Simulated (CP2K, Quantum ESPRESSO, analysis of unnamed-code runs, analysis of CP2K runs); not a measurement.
# Levels of Si_i (6-fold void) in SiO2 (P3_121), rung by rung (CP2K), part 3 of 3

Question: at which Fermi levels does Si_i (6-fold void) in SiO2 (P3_121) change its charge, and how much of the answer depends on the basis and the functional? The model is a cell of 72 host atoms with 1 Si put in.

CP2K 2026.2; CP2K Gaussian and plane waves DFT, PBEsol, SR-DZVP basis, GTH potentials; charged supercells in a uniform background, point-charge correction with alignment at far sites; the defect is named by its starting site, which the atom put in leaves on relaxing, at some charges or all; energies and band edges count from a defect-free reference that was run again at each level.

So far. Step 3 (Relaxing each charge state): At charge +2 the atom put in ends 1.50 Å from where it was put, so the defect's name tells the start alone. Step 4 (Corrections and levels): So at this level: (+4/+2) at -0.05 eV (2.51 without the correction), (+2/+1) at 3.33 eV (4.60 without the correction) and (+1/0) at 2.80 eV (3.42 without the correction), in a gap of 6.62 eV. (+4/+2) lies outside the gap, so the charge beyond is not the lowest at any Fermi level in the gap, within the error of the correction.

### Step 5. CP2K, HSE06, UZH-DZVP, ADMM, Γ

Level of this step: CP2K Gaussian and plane waves DFT, HSE06, UZH-DZVP basis, GTH potentials, ADMM dz; single point of a defect supercell at fixed charge in a uniform background (CP2K).

PBEsol makes the gap too small and spreads bound carriers. HSE06 mixes in exact exchange, which the auxiliary density matrix method (ADMM) makes affordable here, with the basis and potentials made for hybrids (UZH-DZVP); a short PBE run supplies the starting orbitals and screens the integrals. The structures are kept, so only the electrons respond.

defect.inp reads:

```
&GLOBAL
  PROJECT defect
  RUN_TYPE ENERGY
  PRINT_LEVEL LOW
&END GLOBAL
&FORCE_EVAL
  METHOD QS
  &DFT
    BASIS_SET_FILE_NAME BASIS_MOLOPT_UZH
    BASIS_SET_FILE_NAME BASIS_ADMM_UZH
    POTENTIAL_FILE_NAME POTENTIAL_UZH
    CHARGE 2
    &AUXILIARY_DENSITY_MATRIX_METHOD
      ADMM_TYPE ADMM2
      EXCH_CORRECTION_FUNC PBEX
    &END AUXILIARY_DENSITY_MATRIX_METHOD
    WFN_RESTART_FILE_NAME start-RESTART.wfn
    &MGRID
      CUTOFF 500
      REL_CUTOFF 45
      NGRIDS 5
    &END MGRID
    &QS
      METHOD GPW
      MIN_PAIR_LIST_RADIUS -1
      EPS_DEFAULT 1.0E-10
    &END QS
    &SCF
      SCF_GUESS RESTART
      EPS_SCF 1.0E-6
      MAX_SCF 16
      &OT ON
        MINIMIZER DIIS
        PRECONDITIONER FULL_SINGLE_INVERSE
        ENERGY_GAP 0.001
      &END OT
      &OUTER_SCF ON
        EPS_SCF 1.0E-6
        MAX_SCF 12
      &END OUTER_SCF
    &END SCF
    &XC
      &XC_FUNCTIONAL
        &HYB_GGA_XC_HSE06
        &END HYB_GGA_XC_HSE06
      &END XC_FUNCTIONAL
      &HF
        FRACTION 0.25
        &SCREENING
          EPS_SCHWARZ 1.0E-6
          SCREEN_ON_INITIAL_P T
        &END SCREENING
        &MEMORY
          MAX_MEMORY 1265
        &END MEMORY
        &INTERACTION_POTENTIAL
          POTENTIAL_TYPE SHORTRANGE
          OMEGA 0.11
        &END INTERACTION_POTENTIAL
      &END HF
    &END XC
    &PRINT
      &MULLIKEN ON
        &EACH
          QS_SCF 0
          GEO_OPT 0
          CELL_OPT 0
          MD 0
        &END EACH
        ADD_LAST NUMERIC
      &END MULLIKEN
      &MO_CUBES ON
        NHOMO 8
        NLUMO 5
        WRITE_CUBE F
        &EACH
          QS_SCF 0
          GEO_OPT 0
          CELL_OPT 0
          MD 0
        &END EACH
        ADD_LAST NUMERIC
      &END MO_CUBES
      &E_DENSITY_CUBE ON
        STRIDE 2 2 2
        &EACH
          QS_SCF 0
          GEO_OPT 0
          CELL_OPT 0
          MD 0
        &END EACH
        ADD_LAST NUMERIC
      &END E_DENSITY_CUBE
      &V_HARTREE_CUBE ON
        STRIDE 2 2 2
        &EACH
          QS_SCF 0
          GEO_OPT 0
          CELL_OPT 0
          MD 0
        &END EACH
        ADD_LAST NUMERIC
      &END V_HARTREE_CUBE
    &END PRINT
  &END DFT
  &SUBSYS
    &CELL
      A 9.8299324000 0.0000000000 0.0000000000
      B 0.0000000000 8.5129712000 0.0000000000
      C 0.0000000000 0.0000000000 10.8626022000
      PERIODIC XYZ
    &END CELL
    &COORD
      Si  1.3615840000 2.2287210000 -0.0018100000
      Si  3.5317010000 6.2360300000 -0.0454770000
[... 1 atom line left out ...]
      Si  3.8279620000 1.8602500000 3.5980490000
[... 7 atom lines left out ...]
      O   4.0846440000 2.7835520000 2.2563430000
[... 3 atom lines left out ...]
      O   3.2821550000 0.4337460000 2.9216910000
[... 19 atom lines left out ...]
      O   2.9123660000 2.4111350000 10.3485900000
[... 12 atom lines left out ...]
      O   6.4810200000 1.1440700000 1.0071380000
[... 23 atom lines left out ...]
      Si  4.7619200000 0.2443450000 0.6784920000
    &END COORD
    &KIND Si
      BASIS_SET DZVP-MOLOPT-PBE0-GTH-q4
      POTENTIAL GTH-PBE0-q4
      BASIS_SET AUX_FIT admm-dz-q4
    &END KIND
    &KIND O
      BASIS_SET DZVP-MOLOPT-PBE0-GTH-q6
      POTENTIAL GTH-PBE0-q6
      BASIS_SET AUX_FIT admm-dz-q6
    &END KIND
    &PRINT
      &ATOMIC_COORDINATES ON
      &END ATOMIC_COORDINATES
      &CELL ON
      &END CELL
    &END PRINT
  &END SUBSYS
  &PRINT
    &FORCES ON
    &END FORCES
  &END PRINT
&END FORCE_EVAL
```

start.inp reads:

```
&GLOBAL
  PROJECT start
  RUN_TYPE ENERGY
  PRINT_LEVEL LOW
&END GLOBAL
&FORCE_EVAL
  METHOD QS
  &DFT
    BASIS_SET_FILE_NAME BASIS_MOLOPT_UZH
    BASIS_SET_FILE_NAME BASIS_ADMM_UZH
    POTENTIAL_FILE_NAME POTENTIAL_UZH
    CHARGE 2
    &MGRID
      CUTOFF 500
      REL_CUTOFF 45
      NGRIDS 5
    &END MGRID
    &QS
      METHOD GPW
      EPS_DEFAULT 1.0E-10
    &END QS
    &SCF
      SCF_GUESS ATOMIC
      EPS_SCF 1.0E-4
      MAX_SCF 16
      &OT ON
        MINIMIZER DIIS
        PRECONDITIONER FULL_ALL
        ENERGY_GAP 0.001
      &END OT
      &OUTER_SCF ON
        EPS_SCF 1.0E-4
        MAX_SCF 12
      &END OUTER_SCF
    &END SCF
    &XC
      &XC_FUNCTIONAL PBE
      &END XC_FUNCTIONAL
    &END XC
    &PRINT
      &MULLIKEN ON
        &EACH
          QS_SCF 0
          GEO_OPT 0
          CELL_OPT 0
          MD 0
        &END EACH
        ADD_LAST NUMERIC
      &END MULLIKEN
      &MO_CUBES ON
        NHOMO 8
        NLUMO 5
        WRITE_CUBE F
        &EACH
          QS_SCF 0
          GEO_OPT 0
          CELL_OPT 0
          MD 0
        &END EACH
        ADD_LAST NUMERIC
      &END MO_CUBES
    &END PRINT
  &END DFT
  &SUBSYS
    &CELL
      A 9.8299324000 0.0000000000 0.0000000000
      B 0.0000000000 8.5129712000 0.0000000000
      C 0.0000000000 0.0000000000 10.8626022000
      PERIODIC XYZ
    &END CELL
    &COORD
      Si  1.3615840000 2.2287210000 -0.0018100000
      Si  3.5317010000 6.2360300000 -0.0454770000
[... 1 atom line left out ...]
      Si  3.8279620000 1.8602500000 3.5980490000
[... 7 atom lines left out ...]
      O   4.0846440000 2.7835520000 2.2563430000
[... 3 atom lines left out ...]
      O   3.2821550000 0.4337460000 2.9216910000
[... 19 atom lines left out ...]
      O   2.9123660000 2.4111350000 10.3485900000
[... 12 atom lines left out ...]
      O   6.4810200000 1.1440700000 1.0071380000
[... 23 atom lines left out ...]
      Si  4.7619200000 0.2443450000 0.6784920000
    &END COORD
    &KIND Si
      BASIS_SET DZVP-MOLOPT-PBE0-GTH-q4
      POTENTIAL GTH-PBE0-q4
    &END KIND
    &KIND O
      BASIS_SET DZVP-MOLOPT-PBE0-GTH-q6
      POTENTIAL GTH-PBE0-q6
    &END KIND
    &PRINT
      &ATOMIC_COORDINATES ON
      &END ATOMIC_COORDINATES
      &CELL ON
      &END CELL
    &END PRINT
  &END SUBSYS
  &PRINT
    &FORCES ON
    &END FORCES
  &END PRINT
&END FORCE_EVAL
```

The run is started by

```bash
> OMP_NUM_THREADS=1 cp2k.psmp -i start.inp -o start.out
> OMP_NUM_THREADS=1 cp2k.psmp -i defect.inp -o defect.out
```

Numbers of over 12 decimals in the logs are rounded to 6 here.

The log of the run:

```text
CP2K| version string:                                       CP2K version 2026.2
 CP2K| Input file name                                                defect.inp

[...]
GLOBAL| Basis set file name                                    BASIS_MOLOPT_UZH
 GLOBAL| Potential file name                                       POTENTIAL_UZH
[...]
GLOBAL| Project name                                                     defect
 GLOBAL| Run type                                                         ENERGY
[...]
GLOBAL| Total number of message passing processes                             1
 GLOBAL| Number of threads for this process                                    1
[...]
CELL| Volume [angstrom^3]:                                           909.003532
 CELL| Vector a [angstrom]:       9.830     0.000     0.000   |a| =     9.829932
 CELL| Vector b [angstrom]:       0.000     8.513     0.000   |b| =     8.512971
 CELL| Vector c [angstrom]:       0.000     0.000    10.863   |c| =    10.862602
 CELL| Angle (b,c), alpha [degree]:                                    90.000000
 CELL| Angle (a,c), beta  [degree]:                                    90.000000
 CELL| Angle (a,b), gamma [degree]:                                    90.000000
 CELL| Numerically orthorhombic:                                             YES
 CELL| Periodicity                                                           XYZ

[...]
TOTAL NUMBERS AND MAXIMUM NUMBERS

  Total number of            - Atomic kinds:                                   2
                             - Atoms:                                         73
                             - Shell sets:                                    73
[...]
Hartree-Fock Exchange energy:                               -37.021725

  Total energy:                                              -871.599049

  outer SCF iter =    1 RMS gradient =   0.52E-06 energy =       -871.5990488092
  outer SCF loop converged in   1 iterations or   10 steps

 The electron density is written in Cube    file format to the file:

 defect-ELECTRON_DENSITY-1_0.cube

 !-----------------------------------------------------------------------------!
                     Mulliken Population Analysis

 #  Atom  Element  Kind  Atomic population                           Net charge
       1     Si       1          2.637232                              1.362768
       2     Si       1          2.627999                              1.372001
       3     Si       1          2.648333                              1.351667
[...]
72     O        2          6.644528                             -0.644528
      73     Si       1          2.917358                              1.082642
 # Total charge                            386.000000                  2.000000

 !-----------------------------------------------------------------------------!

  Eigenvalues of the occupied subspace spin            1
 ---------------------------------------------
      -0.77706413     -0.76303617     -0.74602520     -0.74352553
      -0.74235613     -0.73920471     -0.73246688     -0.73150918
      -0.73061569     -0.72902720     -0.72516911     -0.72289434
[...]
0.02325358      0.02391781      0.02611148      0.02699359
       0.06183403
 Fermi Energy [eV] :    1.682590

  Using OT eigensolver for additional unoccupied orbitals spin            1
  Lowest Eigenvalues of the unoccupied subspace spin            1
 -----------------------------------------------------
 OT| Eigensolver reached convergence in 119 iterations
       0.24889018      0.25741783      0.31511172      0.33596156
       0.37615125

 HOMO - LUMO gap [eV] :    5.090057

 ENERGY| Total FORCE_EVAL ( QS ) energy [hartree]           -871.599049
```

By state, in eV; the first energy still holds the atoms taken out or put in:

| charge | moment (μB) | energy over the host, electrons at the valence top | point-charge term | potential shift at far sites | its spread | correction |
| --- | --- | --- | --- | --- | --- | --- |
| 0 | 0 | -101.091 | 0.000 | - | - | 0.000 |
| +1 | 1 | -105.602 | 0.449 | 0.183 | 0.104 | 0.632 |
| +2 | 0 | -111.484 | 1.794 | 0.063 | 0.145 | 1.920 |
| +4 | 0 | -118.264 | 7.176 | -0.012 | 0.165 | 7.126 |

Against the first level the gap goes from 6.62 to 7.93 eV, and the level that moves most, (+2/+1), from 3.33 to 4.59 eV; counted from the conduction bottom it moves by 0.04 eV, so it follows the conduction band more closely, by this count alone (no common zero is set between the two levels of method). Charge +1 is not the lowest at any Fermi level, so the levels next to it are not crossed: the charge changes at (+2/0), 4.24 eV.

### Step 6. Side by side

Gap and levels in eV, each above its own valence top:

| level of method | gap | (+4/+2) | (+2/+1) | (+1/0) | runs |
| --- | --- | --- | --- | --- | --- |
| CP2K, PBEsol, SR-DZVP, Γ | 6.62 | -0.05 | 3.33 | 2.80 | relaxations |
| CP2K, HSE06, UZH-DZVP, ADMM, Γ | 7.93 | 0.79 | 4.59 | 3.88 | single points |

Values below zero or above the gap of their row lie outside the gap.

### Step 7. Results

```yaml
gap_of_the_host_cp2k_pbesol: 6.62 eV
gap_with_hse06: 7.93 eV
level_plus_4_plus_2_cp2k_pbesol_sr_dzvp_gamma: -0.05 eV above the valence top, near a band edge before or after the correction
level_plus_2_over_0_cp2k_pbesol_sr_dzvp_gamma: 3.06 eV above the valence top
level_plus_4_plus_2_cp2k_hse06_uzh_dzvp_admm_gamma: 0.79 eV above the valence top
level_plus_2_over_0_cp2k_hse06_uzh_dzvp_admm_gamma: 4.24 eV above the valence top
```

**Reading.** At the level trusted most (CP2K, HSE06, UZH-DZVP, ADMM, Γ) the charge changes at 0.79 eV (+4/+2) and 4.24 eV (+2/0) above the valence top, in a gap of 7.93 eV. Charge +3 was not obtained at that level, so a level that spans it is only the mean of the two that it hides, and no sign that this charge is unstable. HSE06, with its own basis and potentials, opens the gap by 1.31 eV, and the levels move by 0.83 to 1.27 eV against the valence top (levels between neighbouring charges, crossed or not); a relaxation under the hybrid, not done here, would move them further. CP2K warns that the screened exchange reaches further than half the cell and that total energies may suffer; neither this nor the small auxiliary basis was tested against a larger cell or plane waves, so the hybrid's gap and levels are rough. Not obtained: charge +3 with moment 1 μB (not converged). The formation energy turns negative for some Fermi levels (Si-rich), which would push the Fermi level away from there. Only the charges 0, +1, +2 and +4 were placed; others may be stable too. With its standard share of exact exchange, a screened hybrid still makes the gap of so wide-gap an insulator too small, which bears on the distance of the levels from both edges. What this leaves open: sampling at the zone centre alone can move energies of charged and open-shell states by tenths of an eV or more in cells of this size; the images are only 8.5 Å apart; where a gas molecule sets a chemical potential or the host's formation energy, its binding is uncorrected.

[Logs are printed without paths, hosts, clocks, repeated set-up lines and the standing remarks that a program may print on its own settings, such as how far it seeks lower states.]

[Hosts, paths, dates, database ids (printed as entryN), source tags and the programs' standing remarks are cut or masked in the printed files.]

[For some hosts the program warned that the k-mesh of the response run may be too coarse for force constants and the static dielectric constant; such warnings are not shown here.]

[Charge tables in the logs are Mulliken or Hirshfeld populations, whose sizes and signs can differ; where basis functions stand at a vacancy, SIESTA counts their charge against the missing atom's valence.]

[In relaxation paths of CP2K, step 0 can be the structure after the first move, since the trajectory file begins there, and the last row can be the final structure solved once more.]

[This study's Quantum ESPRESSO runs used version 7.5.]
